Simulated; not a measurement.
## LaInO3 (Pnma): a sound gap and some common mistakes

How do typical input mistakes show in the output? The test case is LaInO3 (Pnma).

Calculated with an electronic-structure code; DFT, r2SCAN, plane waves, PAW.

## (1) The structure

Symmetry: Pnma, No. 62, orthorhombic system. Conventional cell: a = 5.940 Å, b = 8.216 Å, c = 5.723 Å, α = 90.00°, β = 90.00°, γ = 90.00°. Nearest to La lie 8 O at 2.38 to 2.94 Å. In has 6 O at 2.16 to 2.17 Å nearest. Nearest to O lie 2 In at 2.17 Å and 2 La at 2.38 to 2.50 Å. O has 2 In at 2.16 to 2.17 Å and 3 La at 2.40 to 2.94 Å nearest. Farther neighbours and most contacts between anions are not listed.

Geometry: measured cell, ions relaxed with r2SCAN. The runs that relaxed it are not among those shown. Spin-orbit coupling is left out unless a step names it. The default PAW set here is soft_2. Its files were made with PBE.

## (2) The sound run: r2SCAN bands

Levels along a band path, at the cheap level, show where the edges lie and whether the meshes to come will hold them.

input.yaml reads:

```yaml
crystal:
  lattice:
    - [5.9404, 0.0, 0.0]
    - [0.0, 8.2158, 0.0]
    - [0.0, 0.0, 5.7229]
  atoms:
    - { symbol: La, position: [0.9463878522, 0.25, 0.0153056097] }
    - { symbol: La, position: [0.5536121478, 0.75, 0.5153056097] }
    - { symbol: La, position: [0.4463878522, 0.25, 0.4846943903] }
    - { symbol: La, position: [0.0536121478, 0.75, 0.9846943903] }
    - { symbol: In, position: [0.0, 0.0, 0.5] }
    - { symbol: In, position: [0.5, 0.0, 0.0] }
    - { symbol: In, position: [0.5, 0.5, 0.0] }
    - { symbol: In, position: [0.0, 0.5, 0.5] }
    - { symbol: O, position: [0.0443817441, 0.25, 0.6126999622] }
    - { symbol: O, position: [0.4556182559, 0.75, 0.1126999622] }
    - { symbol: O, position: [0.5443817441, 0.25, 0.8873000378] }
    - { symbol: O, position: [0.9556182559, 0.75, 0.3873000378] }
    - { symbol: O, position: [0.1980525852, 0.0593550042, 0.1955759518] }
    - { symbol: O, position: [0.3019474148, 0.9406449958, 0.6955759518] }
    - { symbol: O, position: [0.6980525852, 0.4406449958, 0.3044240482] }
    - { symbol: O, position: [0.8019474148, 0.5593550042, 0.8044240482] }
    - { symbol: O, position: [0.8019474148, 0.9406449958, 0.8044240482] }
    - { symbol: O, position: [0.6980525852, 0.0593550042, 0.3044240482] }
    - { symbol: O, position: [0.3019474148, 0.5593550042, 0.6955759518] }
    - { symbol: O, position: [0.1980525852, 0.4406449958, 0.1955759518] }
kpoints:
  mp_grid: { grid: [4, 4, 4] }
  band_path:
    path:
      - [[0.0, 0.0, 0.0], [0.5, 0.0, 0.0], [0.5, 0.5, 0.0], [0.0, 0.5, 0.0], [0.0, 0.0, 0.0], [0.0, 0.0, 0.5], [0.5, 0.0, 0.5], [0.5, 0.5, 0.5], [0.0, 0.5, 0.5], [0.0, 0.0, 0.5]]
      - [[0.5, 0.0, 0.0], [0.5, 0.0, 0.5]]
      - [[0.0, 0.5, 0.0], [0.0, 0.5, 0.5]]
      - [[0.5, 0.5, 0.0], [0.5, 0.5, 0.5]]
    npoints: 10
hamiltonian:
  xc: r2scan
scf:
  occupations: { method: fermi_dirac, width: 0.02 }
  n_extra_bands: 10
output:
  eigenvalues: true
```

Launch:

```
$ dft run input.yaml --threads 24 --pin off --max-ram 82944MiB --backend cuda --events-out ev --progress --plain --runs-dir out --devices 1 --max-vram 78GiB
```

Numbers of over 12 decimals in the logs are rounded to 6 here.

What it wrote:

```text
scf.n_extra_bands = 10 over 84 filled bands (N_el = 168.0): the run solves 94 bands
GPUs: using 1 of 1 available (devices: 1).
Engine: dft, aarch64-unknown-linux-gnu
Pseudopotentials: kind: paw
Pseudopotential: La, paw, valence charge 11, recommended cutoff 500 eV (meta_gga), La.paw
Pseudopotential: In, paw, valence charge 13, recommended cutoff 500 eV (meta_gga), In.paw
Pseudopotential: O, paw, valence charge 6, recommended cutoff 500 eV (meta_gga), O.paw
Functional definition: r2SCAN
  parameter k0 = 0.174
  parameter k1 = 0.065
  parameter a1 = 4.9479
  exchange = r2scan_x(k0 = k0, k1 = k1, a1 = a1)
  correlation = r2scan_c
device memory: the entry about to start is reckoned to put 9.2 GiB on a device that reports 160.2 GiB free (of which the cap on the GPU budget leaves the run 78.0 GiB)
GPU FFT provider: cuFFT
GPU libraries: cuBLAS 13.8.1, cuFFT 12.4.0, cuSOLVER 12.3.2
GPU matrix products: emulated (plane waves: as basis.precision tells), large ones in fixed point in workspaces of 1.00 GiB
Crystal: 20 atoms, lattice volume = 279.307 Å³
Basis set: ecut = 500 eV, 7101 PW (Γ), exchange–correlation on 180×240×180 points (64 copies of the dense FFT grid, shifted against one another)
Bands: 94, of which v1, the nominal top of the filled ones, is band 84 counted from 1 (83 counted from 0)
Symmetry: 8 space group operations
Space group: Pnma (ITA 62), of the structure as read, at distance tolerance 6.5e-5 Å
k-points: 27 of 64
Non-local potential: La, projectors of the file, l = 0: 3, l = 1: 2, l = 2: 2, l = 3: 3
Non-local potential: In, projectors of the file, l = 0: 2, l = 1: 2, l = 2: 2, l = 3: 2
Non-local potential: O, projectors of the file, l = 0: 2, l = 1: 2, l = 2: 1
PAW form: soft (Blöchl's): semilocal exchange-correlation on the pseudo side does not see the compensation charge
PAW frozen core: La, regenerated for the run's functional (the file was generated under x = pbe(κ = 0.804, μ = 0.219515), c = pbe(β = 0.066725))
PAW frozen core: In, regenerated for the run's functional (the file was generated under x = pbe(κ = 0.804, μ = 0.219515), c = pbe(β = 0.066725))
PAW frozen core: O, regenerated for the run's functional (the file was generated under x = pbe(κ = 0.804, μ = 0.219515), c = pbe(β = 0.066725))
PAW one-centre angular grid: La, 974 points (default); XC on 160 Gauss nodes
PAW one-centre angular grid: In, 590 points (default); XC on 289 of its mesh's 2783 points in the sphere
PAW one-centre angular grid: O, 302 points (default); XC on 160 Gauss nodes
Initial density: superposition of atomic densities (neutral atoms: chi_scale 0, normalization atom), corrected by the library's trained network
Initial wavefunctions: pseudopotential atomic-orbital guess
GPU buffer pool allocated for 121500 grid points (all kernels)
GPU transforms: local potential and band sums: pruned to the plane-wave sphere, on 45×60×45
Functional: x = r2scan, c = r2scan; τ floored in thin density (d = 2e-4 eV/Å³)
SCF iter   1: F=—  HF=-54353.341346 eV  |F-HF|=—  |Δ(HF+E_count)|=         —  Δρ=1.28e-2  dr2=5.27e-1  dr2_τ=7.53e-1  ethr=1.77e-3  ⟨swp⟩=8.6  Hψ=11220  notcnv=0
preconditioner: auto → Resta (q_TF=auto, 2.507 Å⁻¹)  ε∞=4.8  [insulator: Δε(μ)=3.625 eV  Ē_g=14.474 eV  σ=0.020 eV  W_gap=1.00  n_scr=74 (ndim 8)  ℏωp=28.1 eV  f_vac=0.000  D(μ)=0.00/eV (n_scr^D=0)  ε∞_Penn≈4.8]
SCF iter   2: F=—  HF=-54353.744538 eV  |F-HF|=—  |Δ(HF+E_count)|=   4.03e-1  Δρ=6.10e-3  dr2=7.35e-2  dr2_τ=1.02e-2  ethr=3.14e-4  ⟨swp⟩=7.0  Hψ=6437  notcnv=0  defer=1
SCF iter   3: F=—  HF=-54353.731904 eV  |F-HF|=—  |Δ(HF+E_count)|=   1.26e-2  Δρ=1.84e-3  dr2=5.63e-3  dr2_τ=6.64e-4  ethr=4.37e-5  ⟨swp⟩=7.3  Hψ=6695  notcnv=0  defer=3
SCF iter   4: F=—  HF=-54353.731806 eV  |F-HF|=—  |Δ(HF+E_count)|=   9.80e-5  Δρ=4.72e-4  dr2=3.41e-4  dr2_τ=6.15e-5  ethr=3.35e-6  ⟨swp⟩=4.3  Hψ=5963  notcnv=0  defer=1
SCF iter   5: F=—  HF=-54353.731918 eV  |F-HF|=—  |Δ(HF+E_count)|=   1.12e-4  Δρ=2.54e-4  dr2=1.45e-4  dr2_τ=2.40e-5  ethr=2.03e-7  ⟨swp⟩=2.3  Hψ=4983  notcnv=0
SCF iter   6: F=—  HF=-54353.731897 eV  |F-HF|=—  |Δ(HF+E_count)|=   2.06e-5  Δρ=4.72e-5  dr2=4.37e-6  dr2_τ=6.00e-7  ethr=8.62e-8  ⟨swp⟩=2.0  Hψ=4683  notcnv=0
SCF iter   7: F=—  HF=-54353.732172 eV  |F-HF|=—  |Δ(HF+E_count)|=   2.75e-4  Δρ=1.55e-5  dr2=6.17e-7  dr2_τ=5.16e-8  ethr=2.60e-9  ⟨swp⟩=2.6  Hψ=4849  notcnv=0
SCF iter   8: F=-54353.732172 eV  HF=-54353.732172 eV  |F-HF|=5.68e-9  |Δ(HF+E_count)|=   4.45e-8  Δρ=2.12e-6  dr2=1.07e-8  dr2_τ=8.00e-10  ethr=5.95e-11  ⟨swp⟩=9.4  Hψ=11312  notcnv=0
SCF 1 converged in 8 iterations: F = -54353.732172 eV  dr2 = 1.07e-8
[...]
device memory: the entry about to start is reckoned to put 33.2 GiB on a device that reports 160.2 GiB free (of which the cap on the GPU budget leaves the run 78.0 GiB)
NSCF: frozen V_eff on 124 k-points, pencils in batches of 32, up to order 416
SCF converged after 8 iterations
Free energy (F): -54353.732172 eV
Harris-Foulkes:  -54353.732172 eV  (|F-HF|=5.68e-9)
Internal energy: -54353.732172 eV  (E = F + TS)
E sigma→0 (E₀):  -54353.732172 eV
Fermi energy:    11.571295 eV
--- Per-component energies (eV) ---
  E_band       = 17.135123
  E_kinetic    = 3874.578809
  E_local      = -8966.186414  (includes V_loc(G=0)·N_el)
  E_nonlocal   = 2439.026623
  E_hartree    = 3428.829581
  E_xc         = -2215.799450
  E_vxc        = -2339.097684  (∫ρ·V_xc dr)
  E_paw        = -40438.657921  (= ΣΔE_a)
  E_vpaw       = -1991.103162  (= ΣTr[D̂ρ^β])
  E_aug_tail   = 0.012090  (compensation charges beyond the density's cutoff)
  E_vtau       = 142.244554  (kinetic-family band-sum trace: ∫τ·v_τ [+ j·A + Jᵃ·Aᵃ] dr)
  E_ewald      = -12479.288432
  E_core_change = 3.752942  (= ΣΔE_core)
  E_smearing   = -0.000000  (= −TS)
  E_closure    = -0.000000  (closes the sum)
  Σ components = -54353.732172   (vs F -54353.732172, Δ=0.00e0)
--- Band table (eV; the first three rows and the last of 27) ---
  k-point 0: bands = [... 80 lower, 9.3826, 9.4944, 9.6436, 9.7889, 13.3446, 15.1289, 15.1812, 15.2351, ... 6 higher]
  k-point 1: bands = [... 80 lower, 9.3487, 9.4314, 9.5329, 9.5714, 13.8628, 15.1501, 15.1597, 15.1787, ... 6 higher]
  k-point 2: bands = [... 80 lower, 9.3857, 9.3857, 9.4545, 9.4545, 14.8942, 14.8942, 15.1955, 15.1955, ... 6 higher]
  k-point 26: bands = [... 80 lower, 9.5233, 9.5233, 9.5233, 9.5233, 15.2331, 15.2331, 15.2331, 15.2331, ... 6 higher]
```

It took 4.7 s on 1 × NVIDIA GB200 (shared by 2 runs) with 24 threads of Arm Neoverse V2, shared host; peak memory 1.3 GiB; 12 s of CPU time.

In the SCF lines HF is the Harris–Foulkes energy and dr2 the Hartree energy of the density residual, in eV; the loop may stop once dr2 is under the threshold and the program's other checks hold. Hψ counts applications of the Hamiltonian.

Numbers from this step:

- filled bands: 84
- gap: 3.556 eV
- valence top at: Γ
- conduction bottom at: Γ
- least direct gap: 3.556 eV

The gap is direct, at Γ.

## (3) Faulty input 1

Edit input.yaml of step 2 so:

```diff
@@ -27,10 +27,3 @@
 kpoints:
-  mp_grid: { grid: [4, 4, 4] }
-  band_path:
-    path:
-      - [[0.0, 0.0, 0.0], [0.5, 0.0, 0.0], [0.5, 0.5, 0.0], [0.0, 0.5, 0.0], [0.0, 0.0, 0.0], [0.0, 0.0, 0.5], [0.5, 0.0, 0.5], [0.5, 0.5, 0.5], [0.0, 0.5, 0.5], [0.0, 0.0, 0.5]]
-      - [[0.5, 0.0, 0.0], [0.5, 0.0, 0.5]]
-      - [[0.0, 0.5, 0.0], [0.0, 0.5, 0.5]]
-      - [[0.5, 0.5, 0.0], [0.5, 0.5, 0.5]]
-    npoints: 10
+  mp_grid: { grid: [1, 1, 1] }
 hamiltonian:
```

What it wrote:

```text
[...]
GPUs: using 1 of 1 available (devices: 1).
[...]
GPU FFT provider: cuFFT
GPU libraries: cuBLAS 13.8.1, cuFFT 12.4.0, cuSOLVER 12.3.2
[...]
Crystal: 20 atoms, lattice volume = 279.307 Å³
Basis set: ecut = 500 eV, 7101 PW (Γ), exchange–correlation on 180×240×180 points (64 copies of the dense FFT grid, shifted against one another)
Bands: 94, of which v1, the nominal top of the filled ones, is band 84 counted from 1 (83 counted from 0)
Symmetry: 8 space group operations
[...]
k-points: 1
[...]
GPU buffer pool allocated for 121500 grid points (all kernels)
[...]
SCF iter   1: F=—  HF=-54350.831700 eV  |F-HF|=—  |Δ(HF+E_count)|=         —  Δρ=1.71e-2  dr2=8.08e-1  dr2_τ=8.55e-1  ethr=1.77e-3  ⟨swp⟩=10.0  Hψ=495  notcnv=0
[...]
SCF iter   8: F=-54351.193025 eV  HF=-54351.193025 eV  |F-HF|=2.18e-10  |Δ(HF+E_count)|=   2.05e-7  Δρ=4.27e-6  dr2=5.06e-8  dr2_τ=2.27e-9  ethr=5.95e-11  ⟨swp⟩=15.0  Hψ=554  notcnv=0
SCF 1 converged in 8 iterations: F = -54351.193025 eV  dr2 = 5.06e-8
[...]
SCF converged after 8 iterations
Free energy (F): -54351.193025 eV
[...]
Internal energy: -54351.193025 eV  (E = F + TS)
E sigma→0 (E₀):  -54351.193025 eV
Fermi energy:    11.601213 eV
[...]
--- Band table (eV) ---
  k-point 0: bands = [... 80 lower, 9.4334, 9.5752, 9.6993, 9.8440, 13.3584, 15.1730, 15.2318, 15.2887, ... 6 higher]
```

Elapsed: 1.5 s, on 1 × NVIDIA GB200 (shared by 2 runs) with 24 threads; peak memory 1 GiB; 2.1 s of CPU time.

It printed:

| Property | Result |
| --- | --- |
| Fermi energy | 11.60 eV |
| gap | 3.514 eV |
| least direct gap | 3.514 eV |

Question: What is the fault?

The run ended normally, though the input holds a fault or crude settings.

The fault: gap read at the zone centre alone. One k point gives a poor density, and only the levels at Γ. The gap by band count reads 3.51 eV against 3.56 eV.

## (4) Faulty input 2

input.yaml reads:

```yaml
crystal:
  lattice:
    - [11.2257289244, 0.0, 0.0]
    - [0.0, 15.5256116924, 0.0]
    - [0.0, 0.0, 10.8147134977]
  atoms:
    - { symbol: La, position: [0.9449, 0.25, 0.0169] }
    - { symbol: La, position: [0.5551, 0.75, 0.5169] }
    - { symbol: La, position: [0.4449, 0.25, 0.4831] }
    - { symbol: La, position: [0.0551, 0.75, 0.9831] }
    - { symbol: In, position: [0.0, 0.0, 0.5] }
    - { symbol: In, position: [0.5, 0.0, 0.0] }
    - { symbol: In, position: [0.5, 0.5, 0.0] }
    - { symbol: In, position: [0.0, 0.5, 0.5] }
    - { symbol: O, position: [0.029, 0.25, 0.615] }
    - { symbol: O, position: [0.471, 0.75, 0.115] }
    - { symbol: O, position: [0.529, 0.25, 0.885] }
    - { symbol: O, position: [0.971, 0.75, 0.385] }
    - { symbol: O, position: [0.209, 0.0623, 0.192] }
    - { symbol: O, position: [0.291, 0.9377, 0.692] }
    - { symbol: O, position: [0.709, 0.4377, 0.308] }
    - { symbol: O, position: [0.791, 0.5623, 0.808] }
    - { symbol: O, position: [0.791, 0.9377, 0.808] }
    - { symbol: O, position: [0.709, 0.0623, 0.308] }
    - { symbol: O, position: [0.291, 0.5623, 0.692] }
    - { symbol: O, position: [0.209, 0.4377, 0.192] }
kpoints:
  mp_grid: { grid: [2, 2, 2] }
hamiltonian:
  xc: r2scan
scf:
  occupations: { method: fermi_dirac, width: 0.1 }
  n_extra_bands: 10
  max_iter: 50
output:
  eigenvalues: true
```

What it wrote:

```text
scf.n_extra_bands = 10 over 84 filled bands (N_el = 168.0): the run solves 94 bands
GPUs: using 1 of 1 available (devices: 1).
Engine: dft, aarch64-unknown-linux-gnu
Pseudopotentials: kind: paw
Pseudopotential: La, paw, valence charge 11, recommended cutoff 500 eV (meta_gga), La.paw
Pseudopotential: In, paw, valence charge 13, recommended cutoff 500 eV (meta_gga), In.paw
Pseudopotential: O, paw, valence charge 6, recommended cutoff 500 eV (meta_gga), O.paw
Functional definition: r2SCAN
  parameter k0 = 0.174
  parameter k1 = 0.065
  parameter a1 = 4.9479
  exchange = r2scan_x(k0 = k0, k1 = k1, a1 = a1)
  correlation = r2scan_c
[...]
Crystal: 20 atoms, lattice volume = 1884.856 Å³
Basis set: ecut = 500 eV, 47967 PW (Γ), exchange–correlation on 360×480×320 points (64 copies of the dense FFT grid, shifted against one another)
Bands: 94, of which v1, the nominal top of the filled ones, is band 84 counted from 1 (83 counted from 0)
Symmetry: 8 space group operations
Space group: Pnma (ITA 62), of the structure as read, at distance tolerance 1.2e-4 Å
k-points: 8
Non-local potential: La, projectors of the file, l = 0: 3, l = 1: 2, l = 2: 2, l = 3: 3
Non-local potential: In, projectors of the file, l = 0: 2, l = 1: 2, l = 2: 2, l = 3: 2
Non-local potential: O, projectors of the file, l = 0: 2, l = 1: 2, l = 2: 1
PAW form: soft (Blöchl's): semilocal exchange-correlation on the pseudo side does not see the compensation charge
PAW frozen core: La, regenerated for the run's functional (the file was generated under x = pbe(κ = 0.804, μ = 0.219515), c = pbe(β = 0.066725))
PAW frozen core: In, regenerated for the run's functional (the file was generated under x = pbe(κ = 0.804, μ = 0.219515), c = pbe(β = 0.066725))
PAW frozen core: O, regenerated for the run's functional (the file was generated under x = pbe(κ = 0.804, μ = 0.219515), c = pbe(β = 0.066725))
PAW one-centre angular grid: La, 974 points (default); XC on 160 Gauss nodes
PAW one-centre angular grid: In, 590 points (default); XC on 289 of its mesh's 2783 points in the sphere
PAW one-centre angular grid: O, 302 points (default); XC on 160 Gauss nodes
Initial density: superposition of atomic densities (neutral atoms: chi_scale 0, normalization atom), corrected by the library's trained network
Initial wavefunctions: pseudopotential atomic-orbital guess
[...]
Functional: x = r2scan, c = r2scan; τ floored in thin density (d = 2e-4 eV/Å³)
SCF iter   1: F=—  HF=-54256.885405 eV  |F-HF|=—  |Δ(HF+E_count)|=         —  Δρ=4.77e-2  dr2=1.10e2  dr2_τ=3.57e0  ethr=1.77e-3  ⟨swp⟩=7.0  Hψ=2802  notcnv=0
preconditioner: auto → LDOS  [insulator: Δε(μ)=2.075 eV  Ē_g=2.843 eV  σ=0.100 eV  W_gap=0.61  n_scr=208 (ndim 8)  ℏωp=7.3 eV  f_vac=0.462  D(μ)=58.67/eV (n_scr^D=402)  ε∞_Penn≈7.5  β→1.0]
SCF iter   2: F=—  HF=-54834.865402 eV  |F-HF|=—  |Δ(HF+E_count)|=    5.78e2  Δρ=5.27e-1  dr2=1.11e4  dr2_τ=1.23e2  ethr=1.77e-3  ⟨swp⟩=28.8  Hψ=15443  notcnv=0  defer=7  recentre
SCF iter   3: F=—  HF=-54256.806094 eV  |F-HF|=—  |Δ(HF+E_count)|=    5.78e2  Δρ=3.99e-2  dr2=7.78e1  dr2_τ=4.83e0  ethr=1.77e-3  ⟨swp⟩=26.8  Hψ=15319  notcnv=4
SCF iter   4: F=—  HF=-54253.412871 eV  |F-HF|=—  |Δ(HF+E_count)|=    3.39e0  Δρ=3.39e-2  dr2=6.07e1  dr2_τ=2.71e-1  ethr=1.77e-3  ⟨swp⟩=8.6  Hψ=2555  notcnv=0  defer=44
SCF iter   5: F=—  HF=-54250.672305 eV  |F-HF|=—  |Δ(HF+E_count)|=    2.74e0  Δρ=3.18e-2  dr2=5.41e1  dr2_τ=7.25e-1  ethr=1.77e-3  ⟨swp⟩=4.9  Hψ=1117  notcnv=0  defer=45
SCF iter   6: F=—  HF=-54248.346277 eV  |F-HF|=—  |Δ(HF+E_count)|=    2.33e0  Δρ=3.20e-2  dr2=5.14e1  dr2_τ=8.71e-1  ethr=1.77e-3  ⟨swp⟩=7.6  Hψ=1807  notcnv=0  defer=42
[...]
SCF iter  48: F=-54245.468301 eV  HF=-54245.470215 eV  |F-HF|=1.91e-3  |Δ(HF+E_count)|=   7.61e-4  Δρ=2.58e-4  dr2=2.08e-3  dr2_τ=4.20e-5  ethr=5.68e-7  ⟨swp⟩=39.1  Hψ=11719  notcnv=0
SCF iter  49: F=-54245.468424 eV  HF=-54245.470360 eV  |F-HF|=1.94e-3  |Δ(HF+E_count)|=   1.45e-4  Δρ=3.25e-4  dr2=2.09e-3  dr2_τ=5.87e-5  ethr=5.68e-7  ⟨swp⟩=14.4  Hψ=4701  notcnv=0
SCF iter  50: F=-54245.470178 eV  HF=-54245.470227 eV  |F-HF|=4.83e-5  |Δ(HF+E_count)|=   1.34e-4  Δρ=1.18e-4  dr2=9.58e-5  dr2_τ=7.91e-6  ethr=5.68e-7  ⟨swp⟩=14.1  Hψ=4850  notcnv=0
Error: did not converge after 50 iterations: onsite_residual = 1.31e-4 (threshold 1.00e-7), under the density mixer `msr1`, which `scf.mixing.algorithm: auto` chose by the deck's other keys (type `scf.mixing.algorithm: msr1` to keep it); the highest band holds charge, and too few bands can keep an SCF from converging: raise `scf.n_extra_bands` (try 104 bands in all); raise `scf.max_iter`, which need not help a stalle [...]
```

Run time: 11 s. Hardware: 1 × NVIDIA GB200 (shared by 2 runs) with 24 threads; peak memory 1.4 GiB.

What is wrong here?

Residual by cycle:

cycle, log10 residual and a bar from the least value:
```
        1        2.0 #######################
        5        1.7 ######################
       10        1.6 ######################
       14        3.8 ##############################
       19        1.0 ###################
       23        0.7 ##################
       28       -0.8 ############
       32        0.7 ##################
       37       -0.7 #############
       41       -0.5 ##############
       46       -2.6 ######
       50       -4.0
```

No converged result was reached; the numbers in the log don't describe the system.

After 50 cycles the residual stands at 9.6e-5, still falling. The cap of 50 cycles in the input ended the loop.

The program's message: “Error: did not converge after 50 iterations: onsite_residual = 1.31e-4 (threshold 1.00e-7), under the density mixer `msr1`, which `scf.mixing.algorithm: auto` chose by the deck's other keys (type `scf …”

The fault: lattice typed in bohr. The numbers were read as ångström, so the cell is 1.89 times too long in every direction and the atoms are nearly free.

(Part 1 of 2 ends here.)

[Paths, hosts, dates, memory and timing lines, banners, echoed tables and standing remarks are left out of the program output.]

[Logs are printed without paths, hosts, clocks, repeated set-up lines and the standing remarks that a program may print on its own settings, such as how far it seeks lower states.]

[Runs of the session that timed out or met a known fault of the program may be left out.]

[Cells called generated may have been cut or substituted from an entry of the Crystallography Open Database or the Materials Project.]

[Hosts, paths, dates, database ids (printed as entryN), source tags and the programs' standing remarks are cut or masked in the printed files.]
